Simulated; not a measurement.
# Band gap of AgSbO3 (Fd-3m) from density functionals to GW, part 2 of 2

Wanted: a ladder of band gaps for AgSbO3 (Fd-3m), from density functionals to G0W0.

Density functionals, hybrids and G0W0, plane waves, PAW. Known limits of the many-body steps: finite bands, screening cutoff and k mesh; no spin-orbit coupling in G0W0; d shells not analysed; screening cutoff under 40 eV in some runs.

So far. Step 5 (PBE0 on the 4×4×4 mesh): Over mesh and listed points the gap is 2.932 eV, from k = (0.500, 0.500, 0.500) to k = Γ. The least direct gap found is 2.945 eV, at k = Γ. PBE0 against HSE06: 2.932 − 2.211 = +0.721 eV, with the same mesh, files and cutoff, and both edges at the same k points. Step 6 (G0W0@LDA, 2×2×2 mesh, 904 empty bands, screening to 130 …): Over all 3 irreducible mesh points the G0W0 gap is 1.958 eV, from k = (0.000, 0.000, -0.500) to k = Γ.

In doubt: masses and optical values from hybrid runs of this build are listed as unsure (steps 7, 8), which bears on the screening that GW takes from such a start; one-shot GW on d or f shells is unsure (steps 6, 7, 8), so the values of those runs are not to be relied on.

## 7. G0W0@HSE06, 2×2×2 mesh, 420 empty bands, screening to 78 eV

This step: G0W0 on HSE06, plane waves, PAW.

input.yaml reads:

```yaml
crystal:
  lattice:
    - [0.0, 5.12212, 5.12212]
    - [5.12212, 0.0, 5.12212]
    - [5.12212, 5.12212, 0.0]
  atoms:
    - { symbol: Ag, position: [0.125, 0.125, 0.125] }
    - { symbol: Ag, position: [0.625, 0.125, 0.125] }
    - { symbol: Ag, position: [0.125, 0.125, 0.625] }
    - { symbol: Ag, position: [0.125, 0.625, 0.125] }
    - { symbol: Sb, position: [0.625, 0.625, 0.625] }
    - { symbol: Sb, position: [0.125, 0.625, 0.625] }
    - { symbol: Sb, position: [0.625, 0.625, 0.125] }
    - { symbol: Sb, position: [0.625, 0.125, 0.625] }
    - { symbol: O, position: [0.551006, 0.948994, 0.948994] }
    - { symbol: O, position: [0.698994, 0.301006, 0.698994] }
    - { symbol: O, position: [0.948994, 0.551006, 0.551006] }
    - { symbol: O, position: [0.301006, 0.698994, 0.301006] }
    - { symbol: O, position: [0.948994, 0.551006, 0.948994] }
    - { symbol: O, position: [0.698994, 0.698994, 0.301006] }
    - { symbol: O, position: [0.551006, 0.948994, 0.551006] }
    - { symbol: O, position: [0.301006, 0.301006, 0.698994] }
    - { symbol: O, position: [0.698994, 0.301006, 0.301006] }
    - { symbol: O, position: [0.948994, 0.948994, 0.551006] }
    - { symbol: O, position: [0.301006, 0.698994, 0.698994] }
    - { symbol: O, position: [0.551006, 0.551006, 0.948994] }
kpoints:
  mp_grid: { grid: [2, 2, 2] }
hamiltonian:
  xc: hse06
scf:
  occupations: { method: fixed }
gw:
  n_empty_bands: 420
  ecut_chi: 78
  qp_bands: [v4, c4]
  qp_kpoints: band_edges
  screening: { model: contour_deformation }
```

On the command line:

```sh
$ dft run input.yaml --threads 24 --pin off --max-ram 82944MiB --backend cuda --events-out ev --progress --plain --runs-dir out --devices 1 --max-vram 78GiB
```

Numbers of over 12 decimals in the logs are rounded to 6 here.

What it wrote:

```text
GPUs: using 1 of 1 available (devices: 1).
[...]
Crystal: 20 atoms, lattice volume = 268.769 Å³
Basis set: ecut = 420 eV, 5209 PW (Γ)
Bands: 125, of which v1, the nominal top of the filled ones, is band 104 counted from 1 (103 counted from 0)
Symmetry: 48 space group operations
[...]
k-points: 3 of 8
[...]
0   106     12.9198    -4.3482    -3.5332    -8.0183  0.8533    13.0569    13.0567  root
     0   107     13.3378   -12.3932    -3.5531   -16.8646  0.8365    14.2633    14.2561  root
     0   108     15.8080   -10.2987    -4.2243   -15.3505  0.8259    16.6438    16.6355  root
[...]
2   105     13.1148   -10.9397    -3.2890   -14.9039  0.8347    13.7940    13.7900  root
     2   106     13.1148   -10.9397    -3.2890   -14.9039  0.8347    13.7940    13.7900  root
     2   107     14.2415   -13.9896    -3.6492   -18.7702  0.8290    15.3851    15.3730  root
     2   108     14.2415   -13.9896    -3.6492   -18.7702  0.8290    15.3851    15.3730  root
```

Wall time 15 s (1 × NVIDIA GB200 (shared by 2 runs) with 24 threads of Arm Neoverse V2, shared host); peak memory 2 GiB.

This step gave:

* bands summed: 524
* RPA ε∞ on this mesh (eigenvalues): 3.569, 3.569, 3.569
* plane waves in the screening matrix: 411
* G0W0 gap over the corrected points: 2.771 eV
* k of the valence top: 0, 0, -0.5
* k of the conduction bottom: 0, 0, 0
* starting gap on the mesh: 2.218 eV
* Z at the valence top: 0.7913
* Z at the conduction bottom: 0.8468
* least direct G0W0 gap over the corrected points: 2.803 eV

Over all 3 irreducible mesh points the G0W0 gap is 2.771 eV, from k = (0.000, 0.000, -0.500) to k = Γ. The HSE06 gap of this run on the mesh is 2.218 eV. The two states that bound the G0W0 gap lie that far apart at the start, so the correction of the gap is 2.771 − 2.218 = +0.553 eV. G0W0@HSE06 against G0W0@LDA with 524 bands (a further run, in the table below): 2.771 − 1.861 = +0.910 eV, with the same mesh, files and cutoffs, and both edges at the same k points.

## 8. G0W0@PBE0, 2×2×2 mesh, 420 empty bands, screening to 78 eV

This step: G0W0 on PBE0, plane waves, PAW.

Edit input.yaml of step 7 so:

```diff
@@ -29,3 +29,3 @@
 hamiltonian:
-  xc: hse06
+  xc: pbe0
 scf:
```

What it wrote:

```text
GPUs: using 1 of 1 available (devices: 1).
[...]
Crystal: 20 atoms, lattice volume = 268.769 Å³
Basis set: ecut = 420 eV, 5209 PW (Γ)
Bands: 125, of which v1, the nominal top of the filled ones, is band 104 counted from 1 (103 counted from 0)
Symmetry: 48 space group operations
[...]
k-points: 3 of 8
[...]
0   106     13.2428    -4.3494    -3.4347    -7.6992  0.8637    13.1580    13.1579  root
     0   107     13.7086   -12.3812    -3.4518   -16.4823  0.8471    14.3607    14.3579  root
     0   108     16.1865   -10.2496    -4.0944   -14.9207  0.8383    16.7660    16.7631  root
[...]
2   105     13.4723   -10.9061    -3.1917   -14.5146  0.8459    13.8902    13.8891  root
     2   106     13.4723   -10.9061    -3.1917   -14.5146  0.8459    13.8902    13.8891  root
     2   107     14.6159   -13.9738    -3.5388   -18.3821  0.8398    15.4908    15.4854  root
     2   108     14.6159   -13.9738    -3.5388   -18.3821  0.8398    15.4908    15.4854  root
```

The job ended after 18 s (1 × NVIDIA GB200 (shared by 2 runs) with 24 threads; peak memory 2.1 GiB).

Numbers from this step:

| Property | Result |
| --- | --- |
| bands summed | 524 |
| RPA ε∞ on this mesh (eigenvalues) | 3.366, 3.366, 3.366 |
| plane waves in the screening matrix | 411 |
| G0W0 gap over the corrected points | 3.006 eV |
| k of the valence top | 0, 0, -0.5 |
| k of the conduction bottom | 0, 0, 0 |
| starting gap on the mesh | 2.954 eV |
| Z at the valence top | 0.8039 |
| Z at the conduction bottom | 0.8563 |
| least direct G0W0 gap over the corrected points | 3.039 eV |

Over all 3 irreducible mesh points the G0W0 gap is 3.006 eV, from k = (0.000, 0.000, -0.500) to k = Γ. The PBE0 gap of this run on the mesh is 2.954 eV. The two states that bound the G0W0 gap lie that far apart at the start, so the correction of the gap is 3.006 − 2.954 = +0.052 eV. G0W0@PBE0 against G0W0@HSE06 with 524 bands: 3.006 − 2.771 = +0.235 eV, with the same mesh, files and cutoffs, and both edges at the same k points. The program's warnings for this run: coarse exchange mesh.

## 9. Gap and time by level

Each gap is the least one over the points named; times are wall times on shared hosts, not benchmarks. A G0W0 time includes the run's own self-consistent start. Runs with listed points see these and the mesh alone, so an edge that moves elsewhere is missed. Rows marked * are further runs, not shown as steps, whose inputs differ from the G0W0 step on the same start in the columns given; solver thresholds can differ too. Symmetry makes (0.500, 0.500, 0.500) and (0.000, 0.000, -0.500) one point.

```tsv
level	mesh	files, cutoff	bands summed, screening	points	gap (eV)	valence top	conduction bottom	least direct gap (eV)	time
LDA	4×4×4	soft_2 PAW, 420 eV	-	mesh and path	0.366	Γ	Γ	0.366	2.6 s
LDA+SOC	4×4×4	soft_2 PAW, 420 eV	-	mesh and listed points	0.244	Γ	Γ	0.244	2.3 s
HSE06	4×4×4	soft_2 PAW, 420 eV	-	mesh and listed points	2.211	(0.500, 0.500, 0.500)	Γ	2.223	22 s
PBE0	4×4×4	soft_2 PAW, 420 eV	-	mesh and listed points	2.932	(0.500, 0.500, 0.500)	Γ	2.945	22 s
G0W0@LDA*	2×2×2	soft_2 PAW, 420 eV	252, 39 eV	all 3 irreducible mesh points	2.063	(0.000, 0.000, -0.500)	Γ	2.087	1.9 s
G0W0@LDA*	2×2×2	soft_2 PAW, 420 eV	524, 78 eV	all 3 irreducible mesh points	1.861	(0.000, 0.000, -0.500)	Γ	1.884	3 s
G0W0@LDA	2×2×2	soft_2 PAW, 420 eV	1008, 130 eV	all 3 irreducible mesh points	1.958	(0.000, 0.000, -0.500)	Γ	1.977	5.3 s
G0W0@HSE06	2×2×2	soft_2 PAW, 420 eV	524, 78 eV	all 3 irreducible mesh points	2.771	(0.000, 0.000, -0.500)	Γ	2.803	15 s
G0W0@PBE0	2×2×2	soft_2 PAW, 420 eV	524, 78 eV	all 3 irreducible mesh points	3.006	(0.000, 0.000, -0.500)	Γ	3.039	18 s
```

## 10. Results

- LDA, over mesh and path: 0.366 eV
- LDA+SOC, over mesh and listed points: 0.244 eV
- HSE06, over mesh and listed points: 2.211 eV
- PBE0, over mesh and listed points: 2.932 eV
- G0W0@LDA (1008 bands, 2×2×2), over all 3 irreducible mesh points: 1.958 eV
- G0W0@HSE06, over all 3 irreducible mesh points: 2.771 eV
- G0W0@PBE0, over all 3 irreducible mesh points: 3.006 eV
- known limits: finite bands, screening cutoff and k mesh; no spin-orbit coupling in G0W0; d shells not analysed; screening cutoff under 40 eV in some runs

**Reading.** The rows run from 0.244 eV (LDA+SOC) to 3.006 eV (G0W0@PBE0). They differ in mesh, bands and screening cutoff of G0W0 and the points over which the gap was sought as well as in level, so only pairs that share these are like for like. LDA+SOC against LDA: 0.244 − 0.366 = −0.122 eV, with the same mesh, set of files (read in its fully relativistic form for the spin-orbit run) and cutoff, and both edges at the same k points. The spin-orbit run sees mesh and listed points alone, so its gap is an upper bound: the coupling can move an edge off these points, and the change over the zone, its sign included where it is small, is not known. PBE0 against HSE06: 2.932 − 2.211 = +0.721 eV, with the same mesh, files and cutoff, and both edges at the same k points. G0W0@HSE06 against G0W0@LDA with 524 bands: 2.771 − 1.861 = +0.910 eV, with the same mesh, files and cutoffs, and both edges at the same k points. G0W0@PBE0 against G0W0@HSE06 with 524 bands: 3.006 − 2.771 = +0.235 eV, with the same mesh, files and cutoffs, and both edges at the same k points. G0W0@LDA (1008 bands, 2×2×2) moves the gap of its own start on the mesh by 1.958 − 0.364 = +1.594 eV, with other states at the edges (they lie 0.368 eV apart at the start). Both edges that LDA shows over mesh and path lie at k points where levels were corrected. G0W0 has the valence top at another k point than that. Levels at other points were not corrected, so a lower G0W0 gap elsewhere in the zone is not ruled out. G0W0@HSE06 moves the gap of its own start on the mesh by 2.771 − 2.218 = +0.553 eV, between the same two levels. Both edges that HSE06 shows over mesh and listed points lie at k points where levels were corrected. Levels at other points were not corrected, so a lower G0W0 gap elsewhere in the zone is not ruled out. G0W0@PBE0 moves the gap of its own start on the mesh by 3.006 − 2.954 = +0.052 eV, between the same two levels. Both edges that PBE0 shows over mesh and listed points lie at k points where levels were corrected. Levels at other points were not corrected, so a lower G0W0 gap elsewhere in the zone is not ruled out. What spin-orbit coupling does to the G0W0 levels was not computed, so no sum with the G0W0 gap is formed. For G0W0@LDA: from 252 bands and 39 eV to 1008 bands and 130 eV the gap moves by 1.958 − 2.063 = −0.105 eV (rung by rung 2.063, 1.861, 1.958 eV); bands and screening cutoff rise together, so their parts are not told apart. The gap turns back along the series (2.063, 1.861, 1.958 eV), so no line is drawn and the limit is not known. The other G0W0 rows are shown at one basis each (524 bands), so their distance from the limit is not known here. For G0W0@PBE0: the program's warnings for this run: coarse exchange mesh. The G0W0 runs are scalar-relativistic. One-shot GW is known to converge slowly in bands for compounds with shallow d shells. The cell holds Ag; the filling of the d shell and its place against the gap were not analysed here. No pair of G0W0 runs that differ in the mesh alone is shown (2×2×2 is a supercell whose nearest images lie 14 Å apart), so the error from the mesh is not known here. G0W0@LDA runs of this series with other atomic data on the same mesh, not shown as steps, give 1.873 eV (hard PAW, 930 eV, 536 bands, screening to 78 eV; the table's row with the same empty bands and screening cutoff has 1.861 eV); where bands and cutoffs differ too, the part of the files is not isolated. A screening cutoff under 40 eV is crude: G0W0@LDA with 252 bands at 39 eV.

[Paths, hosts, dates, memory and timing lines, banners, echoed tables and standing remarks are left out of the program output.]

[Logs are printed without paths, hosts, clocks, repeated set-up lines and the standing remarks that a program may print on its own settings, such as how far it seeks lower states.]

[Runs of the session that timed out or met a known fault of the program may be left out.]

[Cells called generated may have been cut or substituted from an entry of the Crystallography Open Database or the Materials Project.]

[Hosts, paths, dates, database ids (printed as entryN), source tags and the programs' standing remarks are cut or masked in the printed files.]

[Where an RPA ε∞ is given, it is that of the G0W0 mesh and is not shown converged in it. Names of k-points follow the symmetry that the program found, which can be lower than the space group named. Band edges on a path are those of the sampled points; other points can move an edge, and change direct to indirect where valleys lie close.]

[Hybrid gaps are those of their k-mesh and are not shown converged in it.]
